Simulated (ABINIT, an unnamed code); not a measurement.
# W (Tungsten): electron-phonon coupling, part 4 of 6

Wanted: the coupling constant λ of W (Tungsten) at ambient pressure.

ABINIT 10.8.3; DFT PBE, scalar-relativistic, plane waves, PseudoDojo norm-conserving pseudopotentials.

So far. Step 4 (Self-consistent run for the response): The cell stands at -0.23 GPa: the relaxation ran with a smoothed and higher cutoff, and the difference is a stress of the finite basis. Step 7 (Dispersion): All branches are real along the path. The relaxed cell has a = 3.184 Å (conventional setting).

### 8. Sums over the zone

Sums over the zone need many more wavevectors than were solved, so the interpolation is sampled on a dense mesh.

File anaddb.abi:

```
ddb_filepath "all_DDB"
output_file "anaddb.abo"
outdata_prefix "anaddb"
ifcflag 1
ngqpt 6 6 6
nqshft 1
q1shft 0.0 0.0 0.0
asr 1
chneut 0
dipdip 0
dipquad 0
quadquad 0
prtdos 2
ng2qpt 20 20 20
dosdeltae 4.5563e-06
ntemper 11
temperinc 100.0
tempermin 0.0
```

The run is started by

```
OMP_NUM_THREADS=1 anaddb anaddb.abi > anaddb.log
```

Numbers of over 12 decimals in the logs are rounded to 6 here.

anaddb.abo, the main output file:

```text
-outvars_anaddb: echo values of input variables ----------------------

 Flags :
     ifcflag         1
 Miscellaneous information :
         asr         1
      chneut         0
 Interatomic Force Constants Inputs :
      dipdip         0
     dipquad         0
    quadquad         0
      ifcana         0
      ifcout         0
 Description of grid 1 :
        brav         1
       ngqpt         6         6         6
      nqshft         1
      q1shft
                     0.00000000E+00  0.00000000E+00  0.00000000E+00
 Phonon DOS information :
   dosdeltae  4.55630000E-06
    dossmear  4.55633525E-06
 Description of grid 2 (Fourier interp. or BZ sampling):
      ng2qpt        20        20        20
      ngrids         4
      q2shft         0.00000000E+00  0.00000000E+00  0.00000000E+00

================================================================================

 read the DDB information and perform some checks

  ==== Info on the Cryst% object ====
 Real(R)+Recip(G) space primitive vectors, cartesian coordinates (Bohr,Bohr^-1):
 R(1)= -3.0086636  3.0086636  3.0086636  G(1)=  0.0000000  0.1661867  0.1661867
 R(2)=  3.0086636 -3.0086636  3.0086636  G(2)=  0.1661867  0.0000000  0.1661867
 R(3)=  3.0086636  3.0086636 -3.0086636  G(3)=  0.1661867  0.1661867  0.0000000
 Unit cell volume ucvol=  1.0893838E+02 bohr^3
 Angles (23,13,12)=  1.09471221E+02  1.09471221E+02  1.09471221E+02 degrees
 Time-reversal symmetry is present
 Reduced atomic positions [iatom, xred, symbol]:
    1)    0.0000000  0.0000000  0.0000000   W

 DDB file with 16 blocks has been read.

================================================================================

 Calculation of the interatomic forces

       Homogeneous q point set in the B.Z.
 Grid q points  :      216
 greater than 80, so only write 20 of them
  1)   0.00000000E+00  0.00000000E+00  0.00000000E+00
  2)   1.66666667E-01  0.00000000E+00  0.00000000E+00
  3)   3.33333333E-01  0.00000000E+00  0.00000000E+00
  4)   5.00000000E-01  0.00000000E+00  0.00000000E+00
  5)  -3.33333333E-01  0.00000000E+00  0.00000000E+00
  6)  -1.66666667E-01  0.00000000E+00  0.00000000E+00
  7)   0.00000000E+00  1.66666667E-01  0.00000000E+00
  8)   1.66666667E-01  1.66666667E-01  0.00000000E+00
  9)   3.33333333E-01  1.66666667E-01  0.00000000E+00
 10)   5.00000000E-01  1.66666667E-01  0.00000000E+00
 11)  -3.33333333E-01  1.66666667E-01  0.00000000E+00
 12)  -1.66666667E-01  1.66666667E-01  0.00000000E+00
 13)   0.00000000E+00  3.33333333E-01  0.00000000E+00
 14)   1.66666667E-01  3.33333333E-01  0.00000000E+00
 15)   3.33333333E-01  3.33333333E-01  0.00000000E+00
 16)   5.00000000E-01  3.33333333E-01  0.00000000E+00
 17)  -3.33333333E-01  3.33333333E-01  0.00000000E+00
 18)  -1.66666667E-01  3.33333333E-01  0.00000000E+00
 19)   0.00000000E+00  5.00000000E-01  0.00000000E+00
 20)   1.66666667E-01  5.00000000E-01  0.00000000E+00

 The interatomic forces have been obtained

================================================================================

 Calculation of phonon density of states

 Average speed of sound partial sums:     0.1506294614E-02 (at units)
-                                   =           3.2953 [km/s]

 Debye frequency from partial sums:     0.1229324727E-02 (Ha)
-                                 =     0.8088568140E+01 (THz)
-Debye temperature from partial sums:     0.3881900462E+03 (K)

 Average speed of sound:     0.1528274047E-02 (at units)
-                      =           3.3434 [km/s]

 Debye frequency from DOS:     0.1247262692E-02 (Ha)
-                        =     0.8206594279E+01 (THz)
-Debye temperature from DOS:     0.3938544075E+03 (K)

-
```

This step gave:

| Property | Result |
| --- | --- |
| share of modes beyond 3i cm⁻¹ on the dense interpolated mesh | 0 |
| zero-point energy per atom | 29.16 meV |
| heat capacity at 300 K | 23.75 J/(mol atoms K) |
| vibrational entropy at 300 K | 33.44 J/(mol atoms K) |

Tetrahedra. Phonon density of states against wavenumber; read off at these points:

```csv
wavenumber (cm⁻¹),phonon density of states (1/cm⁻¹/cell)
0.0,0
5.0,1.0e-5
10.0,3.0e-5
15.0,7.0e-5
20.0,1.6e-4
25.0,3.3e-4
30.0,4.8e-4
35.0,6.7e-4
40.0,9.0e-4
45.0,0.00115
50.0,0.00143
55.0,0.00174
60.0,0.00208
65.0,0.00244
70.0,0.00287
75.0,0.00333
80.0,0.00383
85.0,0.00441
90.0,0.00507
95.0,0.0058
100.0,0.00666
105.0,0.0077
110.0,0.00884
115.0,0.0104
120.0,0.0124
125.0,0.0153
130.0,0.0235
135.0,0.0270
140.0,0.0312
145.0,0.0357
148.0,0.0412
150.0,0.0404
155.0,0.0405
160.0,0.0372
165.0,0.0300
170.0,0.0270
175.0,0.0267
180.0,0.0217
185.0,0.0131
190.0,0.0398
195.0,0.0326
200.0,0.0318
205.0,0.0340
210.0,0.00969
215.0,0.00209
220.0,0
```

Harmonic thermodynamic functions per atom, summed over the density of states scaled to three modes an atom; melting is ignored. Thermodynamic functions:

```csv
T (K),F_vib (meV/atom),S (J/mol-atom/K),C_V (J/mol-atom/K)
0,29.16,0,0
50,28.88,2.257,6.365
100,25.71,10.25,16.54
200,7.45,24.05,22.37
300,-22.62,33.44,23.75
400,-61.02,40.35,24.26
500,-105.8,45.8,24.5
600,-155.6,50.28,24.64
700,-209.8,54.08,24.72
800,-267.6,57.38,24.77
900,-328.6,60.3,24.81
1000,-392.4,62.92,24.83
```

At 300 K the heat capacity has reached 95 % of the Dulong-Petit value.

### 9. Levels on a dense mesh

The coupling is a sum over pairs of states at the Fermi level and needs a much denser mesh than the density does.

File nscf.abi:

```
# bands on a dense mesh
iscf -2
getden_filepath "gso_DEN"
tolwfr 1.0d-16
nbdbuf 2
prtwf 1

# basis, mesh and filling
ecut 31.0
ngkpt 24 24 24
nshiftk 1
shiftk 0.0 0.0 0.0
istwfk *1
occopt 7
tsmear 0.01
nband 13
nstep 100
diemac 1000000.0
prtebands 0
prtgsr 0

# cell and atoms
acell 3*1.0 Angstrom
rprim 
    -1.592116235 1.592116235 1.592116235
    1.592116235 -1.592116235 1.592116235
    1.592116235 1.592116235 -1.592116235
ntypat 1
znucl 74
natom 1
typat 1
xred 
    0.0 0.0 0.0
pp_dirpath "./pseudo"
pseudos "W.upf"
```

The run is started by

```
OMP_NUM_THREADS=1 mpirun -n 16 abinit nscf.abi > nscf.log
```

nscf.abo, the main output file:

```text
[banners, grids, parts of the stress and lines that vanish by symmetry left out]
- input  file    -> nscf.abi
- output file    -> nscf.abo
- root for input  files -> nscfi
[...]
Symmetries : space group Im -3 m (#229); Bravais cI (body-center cubic)
[...]
mpw =         935          nfft =       27000          nkpt =         413
[...]
== DATASET  1 ==================================================================
[...]
cutoff_energies: {ecut:  31.0, pawecutdg:  -1.0, }
[...]
-outvars: echo values of variables after computation
            acell      1.8897261259E+00  1.8897261259E+00  1.8897261259E+00 Bohr
================================================================================
```

### 10. Electron-phonon sums

The double-delta sum over the Fermi surface is done by tetrahedra, which need no width.

File eph.abi:

```
# electron-phonon driver
optdriver 7
eph_task 1
getwfk_filepath "nscfo_WFK"
getddb_filepath "all_DDB"
getdvdb_filepath "all_DVDB"
ddb_ngqpt 6 6 6
eph_intmeth 2
eph_fsewin 0.15
symdynmat 0
dipdip 0
dipquad 0
quadquad 0
ph_ngqpt 18 18 18
ph_nqshift 1
ph_qshift 0.0 0.0 0.0
ph_intmeth 1
ph_smear 3.0 meV
ph_ndivsm 8
ph_nqpath 6
ph_qpath 
    0.0 0.0 0.0
    0.5 -0.5 0.5
    0.0 0.0 0.5
    0.0 0.0 0.0
    0.25 0.25 0.25
    0.5 -0.5 0.5
prtphdos 0

# basis, mesh and filling
ecut 31.0
ngkpt 24 24 24
nshiftk 1
shiftk 0.0 0.0 0.0
istwfk *1
occopt 7
tsmear 0.01
nband 13
nstep 100
diemac 1000000.0
prtebands 0
prtgsr 0

# cell and atoms
acell 3*1.0 Angstrom
rprim 
    -1.592116235 1.592116235 1.592116235
    1.592116235 -1.592116235 1.592116235
    1.592116235 1.592116235 -1.592116235
ntypat 1
znucl 74
natom 1
typat 1
xred 
    0.0 0.0 0.0
pp_dirpath "./pseudo"
pseudos "W.upf"
```

The run is started by

```
mrgdv merge all_DVDB dfpt_gammao_POT1 dfpt_qo_DS10_POT1 dfpt_qo_DS10_POT3 dfpt_qo_DS11_POT1 dfpt_qo_DS11_POT3 dfpt_qo_DS12_POT1 dfpt_qo_DS12_POT2 dfpt_qo_DS12_POT3 dfpt_qo_DS13_POT1 dfpt_qo_DS14_POT1 dfpt_qo_DS14_POT3 dfpt_qo_DS15_POT1 dfpt_qo_DS1_POT1 dfpt_qo_DS1_POT2 dfpt_qo_DS2_POT1 dfpt_qo_DS2_POT2 dfpt_qo_DS3_POT1 dfpt_qo_DS3_POT2 dfpt_qo_DS4_POT1 dfpt_qo_DS4_POT3 dfpt_qo_DS5_POT1 dfpt_qo_DS5_POT2 dfpt_qo_DS5_POT3 dfpt_qo_DS6_POT1 dfpt_qo_DS6_POT3 dfpt_qo_DS7_POT1 dfpt_qo_DS8_POT1 dfpt_qo_DS8_POT2 dfpt_qo_DS9_POT1
OMP_NUM_THREADS=1 mpirun -n 16 abinit eph.abi > eph.log
```

eph.abo, the main output file:

```text
[banners, grids, parts of the stress and lines that vanish by symmetry left out]
- input  file    -> eph.abi
- output file    -> eph.abo
- root for input  files -> ephi
- root for output files -> epho

 Symmetries : space group Im -3 m (#229); Bravais cI (body-center cubic)
================================================================================
 Values of the parameters that define the memory need of the present run
     intxc =       0    ionmov =       0      iscf =       7    lmnmax =       8
     lnmax =       8     mgfft =      30  mpssoang =       4    mqgrid =    3001
     natom =       1  nloc_mem =       1    nspden =       1   nspinor =       1
    nsppol =       1      nsym =      48    n1xccc =    2501    ntypat =       1
    occopt =       7   xclevel =       2
-    mband =          13        mffmem =           1         mkmem =          26
       mpw =         935          nfft =       27000          nkpt =         413
================================================================================
================================================================================

--------------------------------------------------------------------------------
------------- Echo of variables that govern the present computation ------------
--------------------------------------------------------------------------------
-
- outvars: echo of selected default values
-   iomode0 =  0 , fftalg0 =312 , wfoptalg0 =  0
-
- outvars: echo of global parameters not present in the input file
-  max_nthreads =    1
-
 -outvars: echo values of preprocessed input variables --------
            acell      1.8897261259E+00  1.8897261259E+00  1.8897261259E+00 Bohr
              amu      1.83850000E+02
        ddb_ngqpt        6    6    6
           dipdip           0
          dipquad           0
             ecut      3.10000000E+01 Hartree
       eph_fsewin      1.50000000E-01 Hartree
-          fftalg         312
           istwfk        1    0    0    0    0    0    0    0    0    0
                         0    0    1    0    0    0    0    0    0    0
                         0    0    0    0    0    0    0    0    0    0
                         0    0    0    0    0    0    0    0    0    0
                         0    0    0    0    0    0    0    0    0    0
                       outvar_i_n : Printing only first  50 k-points.
              ixc     -101130
              kpt      0.00000000E+00  0.00000000E+00  0.00000000E+00
                       4.16666667E-02  0.00000000E+00  0.00000000E+00
                       8.33333333E-02  0.00000000E+00  0.00000000E+00
                       1.25000000E-01  0.00000000E+00  0.00000000E+00
                       [...]
                       outvar_i_n : Printing only first  50 k-points.
         kptrlatt       24    0    0      0   24    0      0    0   24
          kptrlen      1.25067799E+02
P           mkmem          26
            natom           1
            nband          13
            ngfft          30      30      30
             nkpt         413
            nstep         100
             nsym          48
           ntypat           1
              occ      2.000000  2.000000  2.000000  2.000000  2.000000  2.000000
                       2.000000  0.000000  0.000000  0.000000  0.000000  0.000000
                       0.000000
                       2.000000  2.000000  2.000000  2.000000  2.000000  2.000000
                       [...]
                       prtocc : prtvol=0, do not print more k-points.
           occopt           7
        optdriver           7
       ph_intmeth        1
        ph_ndivsm           8
         ph_ngqpt       18   18   18
        ph_nqpath           6
         ph_smear      1.10247967E-04 Hartree
        prtebands           0
           prtgsr           0
         prtphdos           0
         quadquad           0
            rprim     -1.5921162350E+00  1.5921162350E+00  1.5921162350E+00
                       1.5921162350E+00 -1.5921162350E+00  1.5921162350E+00
                       1.5921162350E+00  1.5921162350E+00 -1.5921162350E+00
          spgroup         229
        symdynmat        0
           symrel      1  0  0   0  1  0   0  0  1      -1  0  0   0 -1  0   0  0 -1
                      -1 -1 -1   0  0  1   0  1  0       1  1  1   0  0 -1   0 -1  0
                       0  1  0   1  0  0  -1 -1 -1       0 -1  0  -1  0  0   1  1  1
                       0  0  1  -1 -1 -1   1  0  0       0  0 -1   1  1  1  -1  0  0
                       [...]
            typat      1
              wtk        0.00007    0.00087    0.00087    0.00087    0.00087    0.00087
                         0.00087    0.00087    0.00087    0.00087    0.00087    0.00087
                         0.00043    0.00174    0.00347    0.00347    0.00347    0.00347
                         0.00347    0.00347    0.00347    0.00347    0.00347    0.00347
                       [...]
                       outvars : Printing only first  50 k-points.
            znucl       74.00000

================================================================================

 chkinp: Checking input parameters for consistency.

================================================================================
== DATASET  1 ==================================================================
-   mpi_nproc: 16, omp_nthreads: 1 (-1 if OMP is not activated)

--- !DatasetInfo
iteration_state: {dtset: 1, }
dimensions: {natom: 1, nkpt: 413, mband: 13, nsppol: 1, nspinor: 1, nspden: 1, mpw: 935, }
cutoff_energies: {ecut:  31.0, pawecutdg:  -1.0, }
electrons: {nelect:   1.40000000E+01, charge:   0.00000000E+00, occopt:   7.00000000E+00, tsmear:   1.00000000E-02, }
meta: {optdriver: 7, eph_task: 1, }
...

 mkfilename: getwfk from: nscfo_WFK

 mkfilename: getddb from: all_DDB

 mkfilename: getdvdb from: all_DVDB

- Reading GS states from WFK file: nscfo_WFK
- Reading DDB from file: all_DDB
- Reading DVDB from file: all_DVDB

  ==== Info on the Cryst% object ====
 Real(R)+Recip(G) space primitive vectors, cartesian coordinates (Bohr,Bohr^-1):
 R(1)= -3.0086636  3.0086636  3.0086636  G(1)=  0.0000000  0.1661867  0.1661867
 R(2)=  3.0086636 -3.0086636  3.0086636  G(2)=  0.1661867  0.0000000  0.1661867
 R(3)=  3.0086636  3.0086636 -3.0086636  G(3)=  0.1661867  0.1661867  0.0000000
 Unit cell volume ucvol=  1.0893838E+02 bohr^3
 Angles (23,13,12)=  1.09471221E+02  1.09471221E+02  1.09471221E+02 degrees
 Time-reversal symmetry is present
 Reduced atomic positions [iatom, xred, symbol]:
    1)    0.0000000  0.0000000  0.0000000   W

 DDB file with 16 blocks has been read.
- Cannot find dielectric tensor and Born effective charges in DDB file: all_DDB
 Values initialized with zeros.
- Cannot find quadrupole tensor in DDB file: all_DDB
 Values initialized with zeros.
       Homogeneous q point set in the B.Z.
 Grid q points  :      216
 greater than 80, so only write 20 of them
  1)   0.00000000E+00  0.00000000E+00  0.00000000E+00
  2)   1.66666667E-01  0.00000000E+00  0.00000000E+00
  3)   3.33333333E-01  0.00000000E+00  0.00000000E+00
  4)   5.00000000E-01  0.00000000E+00  0.00000000E+00
  5)  -3.33333333E-01  0.00000000E+00  0.00000000E+00
  6)  -1.66666667E-01  0.00000000E+00  0.00000000E+00
  7)   0.00000000E+00  1.66666667E-01  0.00000000E+00
  8)   1.66666667E-01  1.66666667E-01  0.00000000E+00
  9)   3.33333333E-01  1.66666667E-01  0.00000000E+00
 10)   5.00000000E-01  1.66666667E-01  0.00000000E+00
 11)  -3.33333333E-01  1.66666667E-01  0.00000000E+00
 12)  -1.66666667E-01  1.66666667E-01  0.00000000E+00
 13)   0.00000000E+00  3.33333333E-01  0.00000000E+00
 14)   1.66666667E-01  3.33333333E-01  0.00000000E+00
 15)   3.33333333E-01  3.33333333E-01  0.00000000E+00
 16)   5.00000000E-01  3.33333333E-01  0.00000000E+00
 17)  -3.33333333E-01  3.33333333E-01  0.00000000E+00
 18)  -1.66666667E-01  3.33333333E-01  0.00000000E+00
 19)   0.00000000E+00  5.00000000E-01  0.00000000E+00
 20)   1.66666667E-01  5.00000000E-01  0.00000000E+00

 The interatomic forces have been obtained

--- Pseudopotential description ------------------------------------------------
- pspini: atom type   1  psp file is ./pseudo/W.upf

   1.63903531E+02                                ecore*ucvol(ha*bohr**3)
--------------------------------------------------------------------------------

 Linear tetrahedron method.
 Mesh step:  10.0 (meV) with npts: 10447
 From emin: -60.6 to emax:  43.9 (eV)
 Number of k-points in the IBZ: 413
 Fermi level:   1.91914432E+01 (eV)
 Total electron DOS at Fermi level in states/eV:   3.96117060E-01
 Total number of electrons at eF:   14.0

- Writing electron DOS to file: epho_EDOS

 ==== Fermi surface info ====
 FS integration done with tetrahedron method
 Total number of k-points in the full mesh: 13824
 For spin: 1
    Number of BZ k-points close to the Fermi surface: 13805 [ 99.9 %]
    Maximum number of bands crossing the Fermi level: 6
    min band: 5
    Max band: 10

 q-point =    0.000000E+00    0.000000E+00    0.000000E+00
 Mode number    Frequency (Ha)  Linewidth (Ha)  Lambda(q,n)
    1        0.000000E+00    0.000000E+00    0.000000E+00
    2        0.000000E+00    0.000000E+00    0.000000E+00
    3        0.000000E+00    0.000000E+00    0.000000E+00

 q-point =    1.666667E-01    0.000000E+00    0.000000E+00
 Mode number    Frequency (Ha)  Linewidth (Ha)  Lambda(q,n)
    1        3.041758E-04    1.679547E-07    5.360666E-02
    2        3.138187E-04    4.352464E-07    1.305129E-01
    3        5.350034E-04    1.052229E-06    1.085608E-01

 q-point =    3.333333E-01    0.000000E+00    0.000000E+00
 Mode number    Frequency (Ha)  Linewidth (Ha)  Lambda(q,n)
    1        5.573450E-04    3.679713E-07    3.498176E-02
    2        5.610235E-04    6.256524E-07    5.870119E-02
    3        8.591538E-04    5.922777E-06    2.369515E-01

 q-point =    5.000000E-01    0.000000E+00    0.000000E+00
 Mode number    Frequency (Ha)  Linewidth (Ha)  Lambda(q,n)
    1        5.685451E-04    3.975147E-06    3.631611E-01
    2        6.699598E-04    5.312311E-07    3.495119E-02
    3        9.865218E-04    9.421183E-06    2.858696E-01

 q-point =    1.666667E-01    1.666667E-01    0.000000E+00
 Mode number    Frequency (Ha)  Linewidth (Ha)  Lambda(q,n)
    1        5.076770E-04    3.786350E-07    4.338320E-02
    2        5.396051E-04    6.552813E-07    6.645866E-02
[...]
q-point =    3.333333E-01    1.666667E-01    0.000000E+00
 Mode number    Frequency (Ha)  Linewidth (Ha)  Lambda(q,n)
[...]
q-point =    3.333333E-01    3.333333E-01    0.000000E+00
 Mode number    Frequency (Ha)  Linewidth (Ha)  Lambda(q,n)
[...]
q-point =    1.666667E-01    1.666667E-01    1.666667E-01
 Mode number    Frequency (Ha)  Linewidth (Ha)  Lambda(q,n)
[...]
q-point =    3.333333E-01    1.666667E-01    1.666667E-01
 Mode number    Frequency (Ha)  Linewidth (Ha)  Lambda(q,n)
[...]
q-point =   -1.666667E-01    1.666667E-01    1.666667E-01
 Mode number    Frequency (Ha)  Linewidth (Ha)  Lambda(q,n)
[...]
q-point =   -3.333333E-01    3.333333E-01    1.666667E-01
 Mode number    Frequency (Ha)  Linewidth (Ha)  Lambda(q,n)
[...]
q-point =    5.000000E-01    5.000000E-01    1.666667E-01
 Mode number    Frequency (Ha)  Linewidth (Ha)  Lambda(q,n)
[...]
q-point =   -3.333333E-01    5.000000E-01    1.666667E-01
 Mode number    Frequency (Ha)  Linewidth (Ha)  Lambda(q,n)
[...]
q-point =   -3.333333E-01    3.333333E-01    3.333333E-01
 Mode number    Frequency (Ha)  Linewidth (Ha)  Lambda(q,n)
[...]
3        9.552391E-04    8.898422E-06    2.879816E-01

 q-point =    5.000000E-01    5.000000E-01    3.333333E-01
 Mode number    Frequency (Ha)  Linewidth (Ha)  Lambda(q,n)
    1        7.221094E-04    4.487308E-06    2.541299E-01
    2        8.345488E-04    7.061164E-06    2.993979E-01
    3        8.490998E-04    1.202843E-06    4.926829E-02

 q-point =    5.000000E-01    5.000000E-01    5.000000E-01
 Mode number    Frequency (Ha)  Linewidth (Ha)  Lambda(q,n)
    1        8.026256E-04    1.775989E-06    8.141232E-02
    2        8.026256E-04    1.776024E-06    8.141392E-02
    3        8.026256E-04    2.035991E-06    9.333098E-02

 lambda=   0.2907

== END DATASET(S) ==============================================================
================================================================================

 -outvars: echo values of variables after computation
            acell      1.8897261259E+00  1.8897261259E+00  1.8897261259E+00 Bohr
           etotal      0.0000000000E+00
            fcart      0.0000000000E+00  0.0000000000E+00  0.0000000000E+00
           strten      0.0000000000E+00  0.0000000000E+00  0.0000000000E+00
================================================================================
```

This step gave:

- electron-phonon coupling constant: 0.2907
- density of states at the Fermi level: 0.3961 states/eV/cell
- logarithmic mean frequency weighted by the coupling: 218.6 K

(Continued in part 5 of 6.)

[Host names and launcher messages were left out of these logs when they were recorded.]

[Logs are printed without paths, hosts, clocks, repeated set-up lines and the standing remarks that a program may print on its own settings, such as how far it seeks lower states.]

[Hosts, paths, dates, database ids (printed as entryN), source tags and the programs' standing remarks are cut or masked in the printed files.]
